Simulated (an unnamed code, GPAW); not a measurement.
# SbAs (model structure): what the settings do to the optical spectrum, part 2 of 2

Aim: to see which settings the spectrum of SbAs (model structure) depends on. The structure is a model built here, which may or may not match a known phase. The cell is first relaxed with the unnamed code.

GPAW 26.7.0; DFT, RPBE, plane-wave PAW (GPAW data sets), scalar-relativistic, RPA, optical limit.

So far. Step 3 (Ground state): There is a gap, 1.66 eV on this mesh (points off the mesh can give less), so no carriers' term is needed. Step 6 (Broadening, 0.3 eV): The static polarisability goes from 4.46 to 4.43 Å and the strongest peak goes from 3.51 to 3.55 eV.

**7. Local-field cutoff, 130 eV (continued)**

The Im polarisability per area has structure finer than the step of the table below, so its rows give means over 0.5 eV, whole bins alone (the curve runs from 0 to 16.5 eV). Peaks (eV: height): base run 5.51: 0.151, 14.68: 0.571; local-field cutoff, 130 eV 5.51: 0.151, 14.68: 0.568.

The runs together. The Im polarisability per area by photon energy; means over each step:

```
photon energy (eV)  base run (Å)  local-field cutoff, 130 eV (Å)
               0.5        2.9e-4                          2.9e-4
               1.0        6.4e-4                          6.3e-4
               1.5       0.00125                         0.00123
               2.0       0.00518                         0.00504
               2.5        0.0142                          0.0139
               3.0        0.0116                          0.0114
               3.5        0.0161                          0.0158
               4.0        0.0172                          0.0169
               4.5        0.0295                          0.0293
               5.0        0.0749                          0.0751
               5.5         0.136                           0.136
               6.0         0.106                           0.106
               6.5        0.0563                          0.0564
               7.0        0.0384                          0.0384
               7.5        0.0411                          0.0406
               8.0        0.0672                          0.0656
               8.5         0.144                           0.143
               9.0         0.136                           0.136
               9.5         0.163                           0.165
              10.0         0.139                           0.139
              10.5         0.151                           0.151
              11.0         0.158                           0.158
              11.5         0.210                           0.211
              12.0         0.225                           0.226
              12.5         0.255                           0.255
              13.0         0.301                           0.302
              13.5         0.378                           0.380
              14.0         0.453                           0.454
              14.5         0.505                           0.502
              15.0         0.466                           0.464
              15.5         0.434                           0.431
              16.0         0.589                           0.584
```

**8. Scissors of 1.5 eV**

The gap is opened by hand; the transitions move up and the static response falls.

File df.py:

```python
from gpaw.response.df import DielectricFunction

df = DielectricFunction('full.gpw', frequencies={'type': 'nonlinear', 'domega0': 0.03, 'omega2': 8},
                        ecut=50,
                        eta=0.1,
                        nbands=45,
                        truncation='2D',
                        eshift=1.5,
                        txt='df.txt')
for direction in ['x']:
    df.get_polarizability(xc='RPA', direction=direction, filename=f'df_{direction}.csv')
```

Started as:

```sh
$ OMP_NUM_THREADS=1 python df.py
```

Numbers of over 12 decimals in the logs are rounded to 6 here.

What it wrote:

```text
Using integrator: PointIntegrator
NonLinearFrequencyDescriptor(from 0.000 to 47.611 eV, 459 points)
Nonperiodic BCs:  [False False  True]
Using integrator: PointIntegrator
NonLinearFrequencyDescriptor(from 0.000 to 47.611 eV, 459 points)
Nonperiodic BCs:  [False False  True]

Calculating chi0 body with:
    Ground state adapter containing:
    Number of spins: 1
    Number of kpoints: 361
    Number of irreducible kpoints: 40
    Number of completely occupied states: 10
    Number of partially occupied states: 10

    Linear response parametrization:
    q_c: [0.0, 0.0, 0.0]
[...]
Calculating chi0 optical extensions with:
    Ground state adapter containing:
    Number of spins: 1
    Number of kpoints: 361
    Number of irreducible kpoints: 40
    Number of completely occupied states: 10
    Number of partially occupied states: 10

    Linear response parametrization:
    Number of frequency points: 459
    Planewave cutoff: 50.0
    Number of bands: 45
    Number of planewaves: 177
    Broadening (eta): 0.1
Integrating chi0 head and wings.

Symmetries of q_c:
    Direct symmetries (Uq -> q): 6
    Indirect symmetries (TUq -> q): 6
In total 12 allowed symmetries.

40 groups of equivalent kpoints. 88.919668% reduction.

Integral kind: spectral function wings
```

This step gave:

```
static polarisability along x : 3.138 Å
strongest absorbance peak     : 4.532 eV
peak absorbance               : 20.70 %
```

The absorbance of the free sheet has structure finer than the step of the table below, so its rows give means over 0.5 eV, whole bins alone (the curve runs from 0 to 16.5 eV). Peaks (eV: height): base run 2.66: 12.8, 3.02: 14.9, 3.51: 15.2, 4.29: 12.3; scissors of 1.5 eV 4.16: 18.6, 4.52: 20.6, 4.98: 20.3, 5.77: 16.0.

The runs together. Absorbance of the free sheet against photon energy; means over each step:

```
photon energy (eV)  base run (%)  scissors of 1.5 eV (%)
               0.5        0.0188                 0.00481
               1.0        0.0987                  0.0197
               1.5         0.806                  0.0511
               2.0          3.54                   0.116
               2.5          8.52                   0.284
               3.0          12.7                    1.59
               3.5          14.5                    6.00
               4.0          11.0                    12.9
               4.5          10.7                    18.0
               5.0          10.6                    19.5
               5.5          8.95                    14.7
               6.0          5.14                    14.0
               6.5          4.69                    13.7
               7.0          4.63                    11.5
               7.5          4.24                    6.60
               8.0          3.63                    5.94
               8.5          2.83                    5.77
               9.0          2.67                    5.19
               9.5          3.32                    4.40
              10.0          2.92                    3.39
              10.5          2.63                    3.19
              11.0          2.48                    3.90
              11.5          2.17                    3.41
              12.0          1.85                    3.07
              12.5          1.64                    2.91
              13.0          1.45                    2.53
              13.5          1.38                    2.15
              14.0          1.34                    1.92
              14.5          1.39                    1.68
              15.0          1.55                    1.59
              15.5          1.72                    1.54
              16.0          2.26                    1.60
```

The static polarisability goes from 4.46 to 3.14 Å and the strongest peak goes from 3.51 to 4.53 eV.

**9. The ladder**

Missteps, static runs and runs along another axis are left out of this table.

Results by setting:

```
no.                       run  static polarisability along x (Å)  strongest absorbance peak (eV)
  1  dielectric function, RPA                              4.465                           3.513
  2        broadening, 0.3 eV                              4.427                           3.551
  3        scissors of 1.5 eV                              3.138                           4.532
```

**10. Summary of results**

| Quantity | Value |
| --- | --- |
| static polarisability along x | 4.46 Å |
| strongest absorbance peak | 3.51 eV |
| peak absorbance | 15.2 % |

In words: The static polarisability moves most in “scissors of 1.5 eV” (-30 %). It changes by under 1 % in “broadening, 0.3 eV”. In the base run the highest peak of the absorbance is 15.2 % of normally incident light, at 3.51 eV (E ∥ x, up to 17 eV). Across the runs of step 9 the static polarisability along x runs from 3.14 Å (scissors of 1.5 eV) to 4.46 Å (dielectric function, RPA). Excitons and phonon-assisted transitions are missing; RPBE gaps are as a rule too small, which pulls the onset down and the polarisability up. Spin-orbit coupling is left out although heavy atoms are present. The sum runs over mesh points, so small or evenly spaced maxima can still be ripples of the mesh. The curves end at 17 eV, about where the summed bands run out. GPAW gives the polarisability directly, with the Coulomb interaction cut off across the sheet. The mesh misses the corner K of the hexagonal zone, so gaps read from it can be too wide where band edges lie there.

[Machine, clock and banner lines and Python warnings are left out of the logs.]

[Logs are printed without paths, hosts, clocks, repeated set-up lines and the standing remarks that a program may print on its own settings, such as how far it seeks lower states.]

[Hosts, paths, dates, database ids (printed as entryN), source tags and the programs' standing remarks are cut or masked in the printed files.]
